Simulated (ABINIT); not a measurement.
# Completion of the band sum in GW: CaF2 (Fluorite), part 2 of 2

Aim: few bands, with and without a completion of the sum over empty states, for CaF2 (Fluorite).

ABINIT 10.8.3; PBE and many-body steps on it, plane waves. Known limits of the many-body steps: not at the basis limit.

So far. Step 3 (Screening, 6×6×6 mesh, 133 bands, screening to 190.5 eV): Local fields lower ε∞ by 8 %. Step 4 (133 bands): The gap on the mesh goes from 7.33 eV to 10.30 eV, a correction of +2.97 eV.

### Step 6. 22 bands

This step: G0W0 on PBE, plane waves, norm-conserving pseudopotentials.

The input, run.abi:

```
acell 3*1.0 Angstrom
rprim 
  0.000000000000 2.731000000000 2.731000000000
  2.731000000000 0.000000000000 2.731000000000
  2.731000000000 2.731000000000 -0.000000000000
ntypat 2
znucl 20 9
natom 3
typat 1 2 2
xred 
  0.000000000000 0.000000000000 0.000000000000
  0.250000000000 0.250000000000 0.250000000000
  0.750000000000 0.750000000000 0.750000000000
pp_dirpath "pseudos"
pseudos "Ca.upf, F.upf"
ecut 36
ngkpt 6 6 6
nshiftk 1
shiftk 0 0 0
kptopt 1
chksymbreak 0
istwfk *1
occopt 1
irdwfk 1
optdriver 4
nband 22
gwcalctyp 0
ecutsigx 36
symsigma 1
nkptgw 2
kptgw 
  0.5000000000 0.5000000000 0.0000000000
  0.0000000000 0.0000000000 0.0000000000
bdgw 
  10 14
  10 15
ecuteps 7
irdscr 1
ppmodel 1
indata_prefix "in"
outdata_prefix "out"
tmpdata_prefix "tmp"
```

Run with:

```
$ OMP_NUM_THREADS=1 mpirun -n 4 abinit run.abi > log
```

The log of the run:

```text
.Version 10.8.3 of ABINIT. v10.8.2 released Aug 2026.

 Symmetries : space group Fm -3 m (#225); Bravais cF (face-center cubic)
[... echo of the input left out ...]
== DATASET  1 ==================================================================
-   mpi_nproc: 4, omp_nthreads: 1 (-1 if OMP is not activated)

--- !DatasetInfo
iteration_state: {dtset: 1, }
dimensions: {natom: 3, nkpt: 16, mband: 22, nsppol: 1, nspinor: 1, nspden: 1, mpw: 2874, }
cutoff_energies: {ecut:  36.0, pawecutdg:  -1.0, }
electrons: {nelect:   2.40000000E+01, charge:   0.00000000E+00, occopt:   1.00000000E+00, tsmear:   1.00000000E-02, }

 SIGMA: Calculation of the GW corrections

 Based on a program developped by R.W. Godby, V. Olevano, G. Onida, and L. Reining.
 Incorporated in ABINIT by V. Olevano, G.-M. Rignanese, and M. Torrent.
.Using double precision arithmetic ; gwpc =  8

[... cell and pseudopotentials left out ...]
--------------------------------------------------------------------------------

 ==== K-mesh for the wavefunctions ====
 Number of points in the irreducible wedge :    16
[... list of points left out ...]
 Together with 48 symmetry operations and time-reversal symmetry
 yields   216 points in the full Brillouin Zone.

 ==== Q-mesh for screening function ====
 Number of points in the irreducible wedge :    16
[... list of points left out ...]
 Together with 48 symmetry operations and time-reversal symmetry
 yields   216 points in the full Brillouin Zone.

 vcoul_init : cutoff-mode = AUXILIARY_FUNCTION
 q-points for optical limit:   1
     1)      0.000010    0.000020    0.000030
 setmesh: FFT mesh size selected  =    40x   40x   40
          total number of points  =        64000

 Number of electrons calculated from density =   24.0000; Expected =   24.0000
[...]
number of omega for Sigma on real axis              0
 max omega for Sigma on real axis  [eV]           0.00
 zcut for avoiding poles [eV]                     0.10

 EPSILON^-1 parameters (SCR file):
 dimension of the eps^-1 matrix on file            259
 dimension of the eps^-1 matrix used               259
 number of plane-waves for wavefunctions          2741
 number of bands                                    22
 number of q-points in IBZ                          16
 number of frequencies                               2
 number of real frequencies                          1
 number of imag frequencies                          1

 matrix elements of self-energy operator (all in [eV])

 Perturbative Calculation

--- !SelfEnergy_ee
iteration_state: {dtset: 1, }
kpoint     : [   0.500,    0.500,    0.000, ]
spin       : 1
KS_gap     :    8.145
QP_gap     :   13.445
Delta_QP_KS:    5.301
data: !SigmaeeData |
     Band     E0 <VxcDFT>   SigX SigC(E0)      Z dSigC/dE  Sig(E)    E-E0       E
       10   0.851 -22.573 -30.137   5.262   0.802  -0.248 -24.418  -1.846  -0.994
       11   0.851 -22.573 -30.137   5.262   0.802  -0.248 -24.418  -1.846  -0.994
       12   1.210 -23.182 -30.767   5.324   0.802  -0.247 -24.996  -1.814  -0.604
[...]
--- !SelfEnergy_ee
iteration_state: {dtset: 1, }
kpoint     : [   0.000,    0.000,    0.000, ]
spin       : 1
KS_gap     :    7.585
QP_gap     :   11.371
Delta_QP_KS:    3.786
data: !SigmaeeData |
     Band     E0 <VxcDFT>   SigX SigC(E0)      Z dSigC/dE  Sig(E)    E-E0       E
[...]
14  10.399 -14.763  -7.265  -2.337   0.877  -0.140 -10.235   4.528  14.927
       15  10.399 -14.763  -7.265  -2.337   0.877  -0.140 -10.235   4.528  14.927

== END DATASET(S) ==============================================================
================================================================================

 -outvars: echo values of variables after computation  --------
           etotal      0.0000000000E+00
            nband          22
             nkpt          16
          spgroup         225
 [... the other variables as echoed above ...]

 Calculation completed.
```

It took 8.2 s on 4 MPI ranks of Arm Neoverse V1, shared host; peak memory 1.1 GiB.

This step gave:

| Property | Result |
| --- | --- |
| G0W0 gap on the points computed | 11.06 eV |
| starting gap on the mesh | 7.332 eV |
| k of the valence top | 0.5, 0.5, 0 |
| k of the conduction bottom | 0, 0, 0 |
| Z at the valence top | 0.802 |
| Z at the conduction bottom | 0.897 |
| least direct G0W0 gap on the computed points | 11.37 eV |

Against G0W0 in ABINIT (6×6×6 mesh, 133 bands, screening to 190.5 eV, Godby-Needs plasmon pole), the gap moves by +0.759 eV.

### Step 7. Screening, 6×6×6 mesh, 22 bands, screening to 190.5 eV

This step: RPA screening on PBE, plane waves, norm-conserving pseudopotentials.

Changes to run.abi since step 6:

```diff
@@ -24,17 +24,10 @@
 irdwfk 1
-optdriver 4
+optdriver 3
 nband 22
-gwcalctyp 0
-ecutsigx 36
-symsigma 1
-nkptgw 2
-kptgw 
-  0.5000000000 0.5000000000 0.0000000000
-  0.0000000000 0.0000000000 0.0000000000
-bdgw 
-  10 14
-  10 15
 ecuteps 7
-irdscr 1
-ppmodel 1
+inclvkb 2
+awtr 1
+symchi 1
+gwcomp 1
+gwencomp 1.5
 indata_prefix "in"
```

The log of the run:

```text
.Version 10.8.3 of ABINIT. v10.8.2 released Aug 2026.

 Symmetries : space group Fm -3 m (#225); Bravais cF (face-center cubic)
[... echo of the input left out ...]
== DATASET  1 ==================================================================
-   mpi_nproc: 4, omp_nthreads: 1 (-1 if OMP is not activated)

--- !DatasetInfo
iteration_state: {dtset: 1, }
dimensions: {natom: 3, nkpt: 16, mband: 22, nsppol: 1, nspinor: 1, nspden: 1, mpw: 2874, }
cutoff_energies: {ecut:  36.0, pawecutdg:  -1.0, }
[...]
--------------------------------------------------------------------------------
[... chi0 elements left out ...]
 For q-point:  0.000010 0.000020 0.000030
  dielectric constant =   1.9962
  dielectric constant without local fields =   2.1138

  Average fulfillment of the sum rule on Im[epsilon] for q-point    1 :     85.02  [%]
[... wings left out ...]
  q-point number  2        q = ( 0.166667, 0.000000, 0.000000) [r.l.u.]
--------------------------------------------------------------------------------
[... chi0 elements left out ...]
  Average fulfillment of the sum rule on Im[epsilon] for q-point    2 :    106.30  [%]

 [... 14 further q-points ...]
```

Run time: 2.2 min. Hardware: 4 MPI ranks; peak memory 0.97 GiB; 8.9 min of CPU time.

This step gave:

```
ε∞ with local fields, on this mesh, along the program's q direction : 1.996
the same without local fields                                       : 2.114
plasma frequency                                                    : 28.50 eV
plane waves in the screening matrix                                 : 259
```

### Step 8. 22 bands, completed

This step: G0W0 on PBE, plane waves, norm-conserving pseudopotentials.

Changes to run.abi since step 7:

```diff
@@ -24,8 +24,17 @@
 irdwfk 1
-optdriver 3
+optdriver 4
 nband 22
+gwcalctyp 0
+ecutsigx 36
+symsigma 1
+nkptgw 2
+kptgw 
+  0.5000000000 0.5000000000 0.0000000000
+  0.0000000000 0.0000000000 0.0000000000
+bdgw 
+  10 14
+  10 15
 ecuteps 7
-inclvkb 2
-awtr 1
-symchi 1
+irdscr 1
+ppmodel 1
 gwcomp 1
```

The log of the run:

```text
.Version 10.8.3 of ABINIT. v10.8.2 released Aug 2026.

 Symmetries : space group Fm -3 m (#225); Bravais cF (face-center cubic)
[... echo of the input left out ...]
== DATASET  1 ==================================================================
-   mpi_nproc: 4, omp_nthreads: 1 (-1 if OMP is not activated)

--- !DatasetInfo
iteration_state: {dtset: 1, }
dimensions: {natom: 3, nkpt: 16, mband: 22, nsppol: 1, nspinor: 1, nspden: 1, mpw: 2874, }
cutoff_energies: {ecut:  36.0, pawecutdg:  -1.0, }
[...]
Band     E0 <VxcDFT>   SigX SigC(E0)      Z dSigC/dE  Sig(E)    E-E0       E
[...]
14  10.399 -14.763  -7.265  -4.399   0.891  -0.122 -12.002   2.761  13.160
       15  10.399 -14.763  -7.265  -4.399   0.891  -0.122 -12.002   2.761  13.160

== END DATASET(S) ==============================================================
================================================================================

 -outvars: echo values of variables after computation  --------
           etotal      0.0000000000E+00
            nband          22
             nkpt          16
          spgroup         225
 [... the other variables as echoed above ...]

 Calculation completed.
```

It took 8.7 s on 4 MPI ranks; peak memory 1.1 GiB.

Numbers from this step:

* G0W0 gap on the points computed: 11.24 eV
* starting gap on the mesh: 7.332 eV
* k of the valence top: 0.5, 0.5, 0
* k of the conduction bottom: 0, 0, 0
* least direct G0W0 gap on the computed points: 11.53 eV

Against G0W0 in ABINIT (6×6×6 mesh, 133 bands, screening to 190.5 eV, Godby-Needs plasmon pole), the gap moves by +0.941 eV.

### Step 9. Screening, 6×6×6 mesh, 54 bands, screening to 190.5 eV

This step: RPA screening on PBE, plane waves, norm-conserving pseudopotentials.

Changes to run.abi since step 8:

```diff
@@ -24,19 +24,8 @@
 irdwfk 1
-optdriver 4
-nband 22
-gwcalctyp 0
-ecutsigx 36
-symsigma 1
-nkptgw 2
-kptgw 
-  0.5000000000 0.5000000000 0.0000000000
-  0.0000000000 0.0000000000 0.0000000000
-bdgw 
-  10 14
-  10 15
+optdriver 3
+nband 54
 ecuteps 7
-irdscr 1
-ppmodel 1
-gwcomp 1
-gwencomp 1.5
+inclvkb 2
+awtr 1
+symchi 1
 indata_prefix "in"
```

The log of the run:

```text
.Version 10.8.3 of ABINIT. v10.8.2 released Aug 2026.

 Symmetries : space group Fm -3 m (#225); Bravais cF (face-center cubic)
[... echo of the input left out ...]
== DATASET  1 ==================================================================
-   mpi_nproc: 4, omp_nthreads: 1 (-1 if OMP is not activated)

--- !DatasetInfo
iteration_state: {dtset: 1, }
dimensions: {natom: 3, nkpt: 16, mband: 54, nsppol: 1, nspinor: 1, nspden: 1, mpw: 2874, }
cutoff_energies: {ecut:  36.0, pawecutdg:  -1.0, }
[...]
--------------------------------------------------------------------------------
[... chi0 elements left out ...]
 For q-point:  0.000010 0.000020 0.000030
  dielectric constant =   2.1682
  dielectric constant without local fields =   2.3417

  Average fulfillment of the sum rule on Im[epsilon] for q-point    1 :     41.06  [%]
[... wings left out ...]
  q-point number  2        q = ( 0.166667, 0.000000, 0.000000) [r.l.u.]
--------------------------------------------------------------------------------
[... chi0 elements left out ...]
  Average fulfillment of the sum rule on Im[epsilon] for q-point    2 :     60.75  [%]

 [... 14 further q-points ...]
```

Elapsed: 99 s, on 4 MPI ranks; peak memory 1.1 GiB; 6.6 min of CPU time.

This step gave:

```yaml
eps_infinity_with_local_fields_on_this_mesh_along_the_program_s_q_direction: 2.168
the_same_without_local_fields: 2.342
plasma_frequency: 28.50 eV
plane_waves_in_the_screening_matrix: 259
```

### Step 10. 54 bands

This step: G0W0 on PBE, plane waves, norm-conserving pseudopotentials.

Changes to run.abi since step 9:

```diff
@@ -24,8 +24,17 @@
 irdwfk 1
-optdriver 3
+optdriver 4
 nband 54
+gwcalctyp 0
+ecutsigx 36
+symsigma 1
+nkptgw 2
+kptgw 
+  0.5000000000 0.5000000000 0.0000000000
+  0.0000000000 0.0000000000 0.0000000000
+bdgw 
+  10 14
+  10 15
 ecuteps 7
-inclvkb 2
-awtr 1
-symchi 1
+irdscr 1
+ppmodel 1
 indata_prefix "in"
```

The log of the run:

```text
.Version 10.8.3 of ABINIT. v10.8.2 released Aug 2026.

 Symmetries : space group Fm -3 m (#225); Bravais cF (face-center cubic)
[... echo of the input left out ...]
== DATASET  1 ==================================================================
-   mpi_nproc: 4, omp_nthreads: 1 (-1 if OMP is not activated)

--- !DatasetInfo
iteration_state: {dtset: 1, }
dimensions: {natom: 3, nkpt: 16, mband: 54, nsppol: 1, nspinor: 1, nspden: 1, mpw: 2874, }
cutoff_energies: {ecut:  36.0, pawecutdg:  -1.0, }
[...]
Band     E0 <VxcDFT>   SigX SigC(E0)      Z dSigC/dE  Sig(E)    E-E0       E
[...]
14  10.399 -14.763  -7.265  -3.412   0.876  -0.142 -11.185   3.578  13.977
       15  10.399 -14.763  -7.265  -3.412   0.876  -0.142 -11.185   3.578  13.977

== END DATASET(S) ==============================================================
================================================================================

 -outvars: echo values of variables after computation  --------
           etotal      0.0000000000E+00
            nband          54
             nkpt          16
          spgroup         225
 [... the other variables as echoed above ...]

 Calculation completed.
```

Wall time 15 s (4 MPI ranks); peak memory 1.1 GiB; 58 s of CPU time.

This step gave:

* G0W0 gap on the points computed: 10.25 eV
* starting gap on the mesh: 7.332 eV
* k of the valence top: 0.5, 0.5, 0
* k of the conduction bottom: 0, 0, 0
* least direct G0W0 gap on the computed points: 10.58 eV

Against G0W0 in ABINIT (6×6×6 mesh, 133 bands, screening to 190.5 eV, Godby-Needs plasmon pole), the gap moves by −0.054 eV.

### Step 11. Screening, 6×6×6 mesh, 54 bands, screening to 190.5 eV

This step: RPA screening on PBE, plane waves, norm-conserving pseudopotentials.

Changes to run.abi since step 10:

```diff
@@ -24,17 +24,10 @@
 irdwfk 1
-optdriver 4
+optdriver 3
 nband 54
-gwcalctyp 0
-ecutsigx 36
-symsigma 1
-nkptgw 2
-kptgw 
-  0.5000000000 0.5000000000 0.0000000000
-  0.0000000000 0.0000000000 0.0000000000
-bdgw 
-  10 14
-  10 15
 ecuteps 7
-irdscr 1
-ppmodel 1
+inclvkb 2
+awtr 1
+symchi 1
+gwcomp 1
+gwencomp 2
 indata_prefix "in"
```

The log of the run:

```text
.Version 10.8.3 of ABINIT. v10.8.2 released Aug 2026.

 Symmetries : space group Fm -3 m (#225); Bravais cF (face-center cubic)
[... echo of the input left out ...]
== DATASET  1 ==================================================================
-   mpi_nproc: 4, omp_nthreads: 1 (-1 if OMP is not activated)

--- !DatasetInfo
iteration_state: {dtset: 1, }
dimensions: {natom: 3, nkpt: 16, mband: 54, nsppol: 1, nspinor: 1, nspden: 1, mpw: 2874, }
cutoff_energies: {ecut:  36.0, pawecutdg:  -1.0, }
[...]
--------------------------------------------------------------------------------
[... chi0 elements left out ...]
 For q-point:  0.000010 0.000020 0.000030
  dielectric constant =   2.1720
  dielectric constant without local fields =   2.3417

  Average fulfillment of the sum rule on Im[epsilon] for q-point    1 :     96.70  [%]
[... wings left out ...]
  q-point number  2        q = ( 0.166667, 0.000000, 0.000000) [r.l.u.]
--------------------------------------------------------------------------------
[... chi0 elements left out ...]
  Average fulfillment of the sum rule on Im[epsilon] for q-point    2 :     98.73  [%]

 [... 14 further q-points ...]
```

The job ended after 3.4 min (4 MPI ranks; peak memory 1.2 GiB).

This step gave:

```
ε∞ with local fields, on this mesh, along the program's q direction : 2.172
the same without local fields                                       : 2.342
plasma frequency                                                    : 28.50 eV
plane waves in the screening matrix                                 : 259
```

### Step 12. 54 bands, completed

This step: G0W0 on PBE, plane waves, norm-conserving pseudopotentials.

Changes to run.abi since step 11:

```diff
@@ -24,8 +24,17 @@
 irdwfk 1
-optdriver 3
+optdriver 4
 nband 54
+gwcalctyp 0
+ecutsigx 36
+symsigma 1
+nkptgw 2
+kptgw 
+  0.5000000000 0.5000000000 0.0000000000
+  0.0000000000 0.0000000000 0.0000000000
+bdgw 
+  10 14
+  10 15
 ecuteps 7
-inclvkb 2
-awtr 1
-symchi 1
+irdscr 1
+ppmodel 1
 gwcomp 1
```

The log of the run:

```text
.Version 10.8.3 of ABINIT. v10.8.2 released Aug 2026.

 Symmetries : space group Fm -3 m (#225); Bravais cF (face-center cubic)
[... echo of the input left out ...]
== DATASET  1 ==================================================================
-   mpi_nproc: 4, omp_nthreads: 1 (-1 if OMP is not activated)

--- !DatasetInfo
iteration_state: {dtset: 1, }
dimensions: {natom: 3, nkpt: 16, mband: 54, nsppol: 1, nspinor: 1, nspden: 1, mpw: 2874, }
cutoff_energies: {ecut:  36.0, pawecutdg:  -1.0, }
[...]
Band     E0 <VxcDFT>   SigX SigC(E0)      Z dSigC/dE  Sig(E)    E-E0       E
[...]
14  10.399 -14.763  -7.265  -4.338   0.877  -0.140 -11.991   2.772  13.172
       15  10.399 -14.763  -7.265  -4.338   0.877  -0.140 -11.991   2.772  13.172

== END DATASET(S) ==============================================================
================================================================================

 -outvars: echo values of variables after computation  --------
           etotal      0.0000000000E+00
            nband          54
             nkpt          16
          spgroup         225
 [... the other variables as echoed above ...]

 Calculation completed.
```

It took 16 s on 4 MPI ranks; peak memory 1.1 GiB.

This step gave:

| Property | Result |
| --- | --- |
| G0W0 gap on the points computed | 10.60 eV |
| starting gap on the mesh | 7.332 eV |
| k of the valence top | 0.5, 0.5, 0 |
| k of the conduction bottom | 0, 0, 0 |
| least direct G0W0 gap on the computed points | 10.90 eV |

Against G0W0 in ABINIT (6×6×6 mesh, 133 bands, screening to 190.5 eV, Godby-Needs plasmon pole), the gap moves by +0.293 eV.

### Step 13. The runs together

Times are wall times on 4 MPI ranks of Arm Neoverse V1, shared host, good to a factor of about two. A run's time includes the screening step that it read.

| run | mesh | bands | screening cutoff (eV) | DFT gap (eV) | gap on the mesh (eV) | direct (eV) | ε∞ used | time |
| --- | --- | --- | --- | --- | --- | --- | --- | --- |
| 133 bands | 6×6×6 | 133 | 190.5 | 7.332 | 10.302 | 10.623 | 2.18 | 5 min |
| 22 bands | 6×6×6 | 22 | 190.5 | 7.332 | 11.061 | 11.372 | 1.98 | 37 s |
| 22 bands, completed | 6×6×6 | 22 | 190.5 | 7.332 | 11.243 | 11.532 | 2.00 | 2.4 min |
| 54 bands | 6×6×6 | 54 | 190.5 | 7.332 | 10.248 | 10.575 | 2.17 | 1.9 min |
| 54 bands, completed | 6×6×6 | 54 | 190.5 | 7.332 | 10.595 | 10.904 | 2.17 | 3.7 min |

### Step 14. What came out

```yaml
133_bands: 10.302 eV
22_bands: 11.061 eV
22_bands_completed: 11.243 eV
54_bands: 10.248 eV
54_bands_completed: 10.595 eV
```

**Reading.** 22 bands: +0.759 eV against 133 bands. 22 bands, completed: +0.941 eV against 133 bands. 54 bands: −0.054 eV against 133 bands. 54 bands, completed: +0.293 eV against 133 bands. The row with most bands is itself short of the limit, so it is no exact reference, and agreement of a truncated run with it can be a cancellation between the edges. In the G0W0 runs levels were corrected at 2 k points alone, so a gap called «on the mesh» is the least over those, and an edge elsewhere would be missed.

[Paths, hosts, dates, memory and timing lines, banners, echoed tables and standing remarks are left out of the program output.]

[Logs are printed without paths, hosts, clocks, repeated set-up lines and the standing remarks that a program may print on its own settings, such as how far it seeks lower states.]

[Runs of the session that timed out or met a known fault of the program may be left out.]

[Hosts, paths, dates, database ids (printed as entryN), source tags and the programs' standing remarks are cut or masked in the printed files.]

[G0W0 gaps are taken among the corrected bands and points alone; a level outside them can change the order at an edge.]

[Where the unnamed code stands beside ABINIT at settings called matched, ABINIT's density can come from a denser mesh and the files from another edition; pairs whose starting gaps differed by over 0.03 eV were left out, so agreement reads better than it is.]
